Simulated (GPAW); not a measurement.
# Cost against accuracy in the optics of LiF (Griceite)

How far do the settings move the optical read-outs of LiF (Griceite)?

Program: GPAW 26.7.0. Level of theory: DFT, PBE, plane-wave PAW (GPAW data sets), scalar-relativistic, RPA, optical limit. Results are calculated unless marked as measured.

## 1. The structure

The structure is cubic, space group Fm-3m (No. 225). Conventional cell: a = 4.028 Å, b = 4.028 Å, c = 4.028 Å, α = 90.00°, β = 90.00°, γ = 90.00°. Nearest to F lie 6 Li at 2.01 Å. Li has 6 F at 2.01 Å nearest. Farther neighbours and most contacts between anions are not listed.

Coordinates:

```xyz
2
Lattice="0.0000 2.0140 2.0140 2.0140 0.0000 2.0140 2.0140 2.0140 0.0000" Properties=species:S:1:pos:R:3 pbc="T T T"
F     2.0140    2.0140    2.0140
Li    0.0000    0.0000    0.0000
```

## 2. Bands for the response

The response needs many more empty bands than the density does.

This step: DFT, PBE, plane-wave PAW (GPAW data sets), scalar-relativistic, bands at fixed density (GPAW 26.7.0).

Contents of nscf.py:

```python
from ase.dft.bandgap import bandgap
from gpaw import GPAW, FermiDirac

calc = GPAW('gs.gpw').fixed_density(kpts={'size': (17, 17, 17), 'gamma': True}, nbands=23, convergence={'bands': 17},
                                    occupations=FermiDirac(0.001), txt='nscf.txt')
print('gap (eV)', bandgap(calc, output=None)[0])
print('direct gap (eV)', bandgap(calc, direct=True, output=None)[0])
print('top band over the Fermi level (eV)', min(calc.get_eigenvalues(kpt=k)[16] for k in range(len(calc.get_ibz_k_points()))) - calc.get_fermi_level())
calc.write('full.gpw', mode='all')
```

Launch:

```bash
OMP_NUM_THREADS=1 python nscf.py
```

Numbers of over 12 decimals in the logs are rounded to 6 here.

Log:

```text
Diagonalizing LCAO Hamiltonian
Converting LCAO to pw mode
convergence criteria:
- Maximum integral of absolute [eigenst]ate change: 4e-08 eV^2 / valence electron
maximum number of iterations: 150

SCF iterations
|iter     |      energy | eigst |  dens |
|iter:   1||             | +3.20 |       |
|iter:   2||             | +1.48 |       |
|iter:   3||             | -1.00 |       |
|iter:   4||             | -2.71 |       |
|iter:   5||             | -4.67 |       |
|iter:   6||             | -6.07 |       |
|iter:   7||             | -7.41c|       |
SCF steps: 7
  __  _  _
 | _ |_)|_||  |
 |__||  | ||/\| - 26.7.0

Versions:
  Python: 3.12.14
  ASE:    3.29.0
  Numpy:  2.5.5
  Scipy:  1.18.1
  Libxc:  7.0.0

Input parameters:
  mode=PW(ecut=550.0),
  convergence={'bands': 17},
  gpts=array([16, 16, 16]),
  kpts=MonkhorstPack(size=(17, 17, 17), gamma=True),
  maxiter=150,
  nbands=23,
  occupations=Occupations(name='fermi-dirac', width=0.001, fixmagmom=False),
  parallel={},
  xc=XC(name='PBE')

--- standard output ---
gap (eV) 9.065491
direct gap (eV) 9.069434
top band over the Fermi level (eV) 39.666154
```

Elapsed: 36 s, on 1 thread of Arm Neoverse N1, shared host; peak memory 0.17 GiB.

Read-outs, printed or worked out from the files:

```
gap on the k-mesh      : 9.065 eV
direct gap on the mesh : 9.069 eV
```

## 3. Dielectric function, RPA

Local fields let the induced charge screen the field inside the cell, which as a rule lowers ε, most along directions where the density is uneven.

This step: DFT, PBE, plane-wave PAW (GPAW data sets), scalar-relativistic, RPA, optical limit (GPAW 26.7.0).

Contents of df.py:

```python
from gpaw.response.df import DielectricFunction

df = DielectricFunction('full.gpw', frequencies={'type': 'nonlinear', 'domega0': 0.03, 'omega2': 8},
                        ecut=70,
                        eta=0.12,
                        nbands=17,
                        txt='df.txt')
for direction in ['x']:
    df.get_dielectric_function(xc='RPA', direction=direction, filename=f'df_{direction}.csv')
```

Launch:

```bash
OMP_NUM_THREADS=1 python df.py
```

Log:

```text
Using integrator: PointIntegrator
NonLinearFrequencyDescriptor(from 0.000 to 72.254 eV, 509 points)
Nonperiodic BCs:  [False False False]
Using integrator: PointIntegrator
NonLinearFrequencyDescriptor(from 0.000 to 72.254 eV, 509 points)
Nonperiodic BCs:  [False False False]

Calculating chi0 body with:
    Ground state adapter containing:
    Number of spins: 1
    Number of kpoints: 4913
    Number of irreducible kpoints: 165
    Number of completely occupied states: 4
    Number of partially occupied states: 4

    Linear response parametrization:
    q_c: [0.0, 0.0, 0.0]
[...]
Calculating chi0 optical extensions with:
    Ground state adapter containing:
    Number of spins: 1
    Number of kpoints: 4913
    Number of irreducible kpoints: 165
    Number of completely occupied states: 4
    Number of partially occupied states: 4

    Linear response parametrization:
    Number of frequency points: 509
    Planewave cutoff: 70.0
    Number of bands: 17
    Number of planewaves: 15
    Broadening (eta): 0.12
Integrating chi0 head and wings.

Symmetries of q_c:
    Direct symmetries (Uq -> q): 48
    Indirect symmetries (TUq -> q): 0
In total 48 allowed symmetries.

165 groups of equivalent kpoints. 96.641563% reduction.

Integral kind: spectral function wings
```

The job ended after 7.2 s (1 thread; peak memory 0.18 GiB).

Numbers from this step:

* electronic dielectric constant ε∞, mean over x, y and z (by symmetry where fewer were run): 1.930
* main peak of Im epsilon, first axis: 11.11 eV

Values under the direct gap are tails of Lorentzian lines. The Im ε, E ∥ x by photon energy; read off at these points:

| photon energy (eV) | Im ε, E ∥ x |
| --- | --- |
| 0.00 | 0 |
| 0.50 | 5.1e-4 |
| 1.00 | 0.00102 |
| 1.50 | 0.00156 |
| 2.00 | 0.00213 |
| 2.50 | 0.00274 |
| 3.00 | 0.00342 |
| 3.50 | 0.00418 |
| 4.00 | 0.00505 |
| 4.50 | 0.00607 |
| 5.00 | 0.00729 |
| 5.50 | 0.00880 |
| 6.00 | 0.0107 |
| 6.50 | 0.0133 |
| 7.00 | 0.0168 |
| 7.50 | 0.0220 |
| 8.00 | 0.0309 |
| 8.50 | 0.0496 |
| 9.00 | 0.143 |
| 9.50 | 0.544 |
| 10.00 | 0.783 |
| 10.50 | 1.19 |
| 11.00 | 2.26 |
| 11.10 | 2.50 |
| 11.50 | 2.38 |
| 12.00 | 2.03 |
| 12.50 | 1.75 |
| 13.00 | 1.30 |
| 13.50 | 1.17 |

The Im ε, E ∥ x has its highest peak at 11.1 eV. 

## 4. Scissors of 2 eV

A scissors shift moves all empty bands up rigidly, as a cheap stand-in for the quasiparticle correction.

df.py: that of step 3 with these lines changed.

```diff
@@ -6,2 +6,3 @@
                         nbands=17,
+                        eshift=2,
                         txt='df.txt')
```

Launch:

```bash
OMP_NUM_THREADS=1 python df.py
```

Log:

```text
Using integrator: PointIntegrator
NonLinearFrequencyDescriptor(from 0.000 to 72.254 eV, 509 points)
Nonperiodic BCs:  [False False False]
Using integrator: PointIntegrator
NonLinearFrequencyDescriptor(from 0.000 to 72.254 eV, 509 points)
Nonperiodic BCs:  [False False False]

Calculating chi0 body with:
    Ground state adapter containing:
    Number of spins: 1
    Number of kpoints: 4913
    Number of irreducible kpoints: 165
    Number of completely occupied states: 4
    Number of partially occupied states: 4

    Linear response parametrization:
    q_c: [0.0, 0.0, 0.0]
[...]
Calculating chi0 optical extensions with:
    Ground state adapter containing:
    Number of spins: 1
    Number of kpoints: 4913
    Number of irreducible kpoints: 165
    Number of completely occupied states: 4
    Number of partially occupied states: 4

    Linear response parametrization:
    Number of frequency points: 509
    Planewave cutoff: 70.0
    Number of bands: 17
    Number of planewaves: 15
    Broadening (eta): 0.12
Integrating chi0 head and wings.

Symmetries of q_c:
    Direct symmetries (Uq -> q): 48
    Indirect symmetries (TUq -> q): 0
In total 48 allowed symmetries.

165 groups of equivalent kpoints. 96.641563% reduction.

Integral kind: spectral function wings
```

Wall time 7.1 s (1 thread); peak memory 0.18 GiB.

Read-outs, printed or worked out from the files:

```
electronic dielectric constant ε∞, mean over x, y and z (by symmetry where fewer were run) : 1.829
main peak of Im epsilon, first axis                                                        : 13.12 eV
```

The Im ε has structure finer than the step of the table below, so its rows give means over 0.5 eV, whole bins alone (the curve runs from 0 to 14.0 eV). Peaks (eV: height): base run 11.10: 2.51; scissors of 2 eV 13.08: 2.48.

The runs together. Table of Im ε by photon energy; means over each step:

| photon energy (eV) | base run | scissors of 2 eV |
| --- | --- | --- |
| 0.5 | 5.1e-4 | 3.3e-4 |
| 1.0 | 0.00102 | 6.7e-4 |
| 1.5 | 0.00156 | 0.00101 |
| 2.0 | 0.00213 | 0.00137 |
| 2.5 | 0.00275 | 0.00175 |
| 3.0 | 0.00342 | 0.00216 |
| 3.5 | 0.00418 | 0.00260 |
| 4.0 | 0.00505 | 0.00308 |
| 4.5 | 0.00608 | 0.00362 |
| 5.0 | 0.00730 | 0.00423 |
| 5.5 | 0.00882 | 0.00493 |
| 6.0 | 0.0107 | 0.00574 |
| 6.5 | 0.0133 | 0.00672 |
| 7.0 | 0.0169 | 0.00790 |
| 7.5 | 0.0222 | 0.00937 |
| 8.0 | 0.0313 | 0.0113 |
| 8.5 | 0.0514 | 0.0138 |
| 9.0 | 0.171 | 0.0173 |
| 9.5 | 0.524 | 0.0226 |
| 10.0 | 0.840 | 0.0317 |
| 10.5 | 1.23 | 0.0518 |
| 11.0 | 2.09 | 0.172 |
| 11.5 | 2.26 | 0.525 |
| 12.0 | 1.96 | 0.839 |
| 12.5 | 1.64 | 1.23 |
| 13.0 | 1.32 | 2.09 |
| 13.5 | 1.18 | 2.27 |

ε∞ goes from 1.93 to 1.83, at about the same cost with the bands' step included (this step alone took 7.1 s, against 7.2 s).

## 5. Scissors of 3 eV

The gap is opened by hand; the transitions move up and the static response falls.

df.py: that of step 4 with these lines changed.

```diff
@@ -6,3 +6,3 @@
                         nbands=17,
-                        eshift=2,
+                        eshift=3,
                         txt='df.txt')
```

Launch:

```bash
OMP_NUM_THREADS=1 python df.py
```

Log:

```text
Using integrator: PointIntegrator
NonLinearFrequencyDescriptor(from 0.000 to 72.254 eV, 509 points)
Nonperiodic BCs:  [False False False]
Using integrator: PointIntegrator
NonLinearFrequencyDescriptor(from 0.000 to 72.254 eV, 509 points)
Nonperiodic BCs:  [False False False]

Calculating chi0 body with:
    Ground state adapter containing:
    Number of spins: 1
    Number of kpoints: 4913
    Number of irreducible kpoints: 165
    Number of completely occupied states: 4
    Number of partially occupied states: 4

    Linear response parametrization:
    q_c: [0.0, 0.0, 0.0]
[...]
Calculating chi0 optical extensions with:
    Ground state adapter containing:
    Number of spins: 1
    Number of kpoints: 4913
    Number of irreducible kpoints: 165
    Number of completely occupied states: 4
    Number of partially occupied states: 4

    Linear response parametrization:
    Number of frequency points: 509
    Planewave cutoff: 70.0
    Number of bands: 17
    Number of planewaves: 15
    Broadening (eta): 0.12
Integrating chi0 head and wings.

Symmetries of q_c:
    Direct symmetries (Uq -> q): 48
    Indirect symmetries (TUq -> q): 0
In total 48 allowed symmetries.

165 groups of equivalent kpoints. 96.641563% reduction.

Integral kind: spectral function wings
```

Run time: 7 s. Hardware: 1 thread; peak memory 0.18 GiB.

This step gave:

- electronic dielectric constant ε∞, mean over x, y and z (by symmetry where fewer were run): 1.787

The runs together. Im ε against photon energy; read off at these points:

| photon energy (eV) | base run | scissors of 3 eV |
| --- | --- | --- |
| 0.00 | 0 | 0 |
| 0.50 | 5.1e-4 | 2.7e-4 |
| 1.00 | 0.00102 | 5.5e-4 |
| 1.50 | 0.00156 | 8.4e-4 |
| 2.00 | 0.00213 | 0.00113 |
| 2.50 | 0.00274 | 0.00144 |
| 3.00 | 0.00342 | 0.00176 |
| 3.50 | 0.00418 | 0.00211 |
| 4.00 | 0.00505 | 0.00249 |
| 4.50 | 0.00607 | 0.00291 |
| 5.00 | 0.00729 | 0.00337 |
| 5.50 | 0.00880 | 0.00389 |
| 6.00 | 0.0107 | 0.00448 |
| 6.50 | 0.0133 | 0.00516 |
| 7.00 | 0.0168 | 0.00596 |
| 7.50 | 0.0220 | 0.00692 |
| 8.00 | 0.0309 | 0.00809 |
| 8.50 | 0.0496 | 0.00955 |
| 9.00 | 0.143 | 0.0114 |
| 9.50 | 0.544 | 0.0139 |
| 10.00 | 0.783 | 0.0174 |
| 10.50 | 1.19 | 0.0226 |
| 11.00 | 2.26 | 0.0315 |
| 11.10 | 2.50 | 0.0340 |
| 11.50 | 2.38 | 0.0502 |
| 12.00 | 2.03 | 0.144 |
| 12.50 | 1.75 | 0.548 |
| 13.00 | 1.30 | 0.781 |
| 13.50 | 1.17 | 1.20 |

ε∞ goes from 1.93 to 1.79, at about the same cost with the bands' step included (this step alone took 7 s, against 7.2 s).

## 6. ALDA kernel

ALDA on top of RPA lets exchange and correlation respond too.

This step: DFT, PBE, plane-wave PAW (GPAW data sets), scalar-relativistic, linear-response TDDFT with the ALDA kernel, optical limit (GPAW 26.7.0).

Contents of df.py:

```python
from gpaw.response.df import DielectricFunction

df = DielectricFunction('full.gpw', frequencies={'type': 'nonlinear', 'domega0': 0.03, 'omega2': 8},
                        ecut=70,
                        eta=0.12,
                        nbands=17,
                        txt='df.txt')
for direction in ['x']:
    df.get_dielectric_function(xc='ALDA', direction=direction, filename=f'df_{direction}.csv')
```

Launch:

```bash
OMP_NUM_THREADS=1 python df.py
```

Log:

```text
Using integrator: PointIntegrator
NonLinearFrequencyDescriptor(from 0.000 to 72.254 eV, 509 points)
Nonperiodic BCs:  [False False False]
Using integrator: PointIntegrator
NonLinearFrequencyDescriptor(from 0.000 to 72.254 eV, 509 points)
Nonperiodic BCs:  [False False False]

Calculating chi0 body with:
    Ground state adapter containing:
    Number of spins: 1
    Number of kpoints: 4913
    Number of irreducible kpoints: 165
    Number of completely occupied states: 4
    Number of partially occupied states: 4

    Linear response parametrization:
    q_c: [0.0, 0.0, 0.0]
[...]
Calculating chi0 optical extensions with:
    Ground state adapter containing:
    Number of spins: 1
    Number of kpoints: 4913
    Number of irreducible kpoints: 165
    Number of completely occupied states: 4
    Number of partially occupied states: 4

    Linear response parametrization:
    Number of frequency points: 509
    Planewave cutoff: 70.0
    Number of bands: 17
    Number of planewaves: 15
    Broadening (eta): 0.12
Integrating chi0 head and wings.

Symmetries of q_c:
    Direct symmetries (Uq -> q): 48
    Indirect symmetries (TUq -> q): 0
In total 48 allowed symmetries.

165 groups of equivalent kpoints. 96.641563% reduction.

Integral kind: spectral function wings
```

The job ended after 7.7 s (1 thread; peak memory 0.23 GiB).

Read-outs, printed or worked out from the files:

- electronic dielectric constant ε∞, mean over x, y and z (by symmetry where fewer were run): 1.965
- main peak of Im epsilon, first axis: 11.11 eV

The runs together. Im ε against photon energy; read off at these points:

| photon energy (eV) | base run | ALDA kernel |
| --- | --- | --- |
| 0.00 | 0 | 0 |
| 0.50 | 5.1e-4 | 5.2e-4 |
| 1.00 | 0.00102 | 0.00106 |
| 1.50 | 0.00156 | 0.00161 |
| 2.00 | 0.00213 | 0.00220 |
| 2.50 | 0.00274 | 0.00283 |
| 3.00 | 0.00342 | 0.00352 |
| 3.50 | 0.00418 | 0.00430 |
| 4.00 | 0.00505 | 0.00520 |
| 4.50 | 0.00607 | 0.00624 |
| 5.00 | 0.00729 | 0.00749 |
| 5.50 | 0.00880 | 0.00903 |
| 6.00 | 0.0107 | 0.0110 |
| 6.50 | 0.0133 | 0.0136 |
| 7.00 | 0.0168 | 0.0171 |
| 7.50 | 0.0220 | 0.0224 |
| 8.00 | 0.0309 | 0.0313 |
| 8.50 | 0.0496 | 0.0501 |
| 9.00 | 0.143 | 0.143 |
| 9.50 | 0.544 | 0.542 |
| 10.00 | 0.783 | 0.780 |
| 10.50 | 1.19 | 1.19 |
| 11.00 | 2.26 | 2.27 |
| 11.10 | 2.50 | 2.52 |
| 11.50 | 2.38 | 2.40 |
| 12.00 | 2.03 | 2.06 |
| 12.50 | 1.75 | 1.78 |
| 13.00 | 1.30 | 1.33 |
| 13.50 | 1.17 | 1.22 |

ε∞ goes from 1.93 to 1.97 and the main peak stays at 11.1 eV, at about the same cost with the bands' step included (this step alone took 7.7 s, against 7.2 s).

(Continued in part 2 of 2.)

[Machine, clock and banner lines and Python warnings are left out of the logs.]

[Logs are printed without paths, hosts, clocks, repeated set-up lines and the standing remarks that a program may print on its own settings, such as how far it seeks lower states.]

[Hosts, paths, dates, database ids (printed as entryN), source tags and the programs' standing remarks are cut or masked in the printed files.]
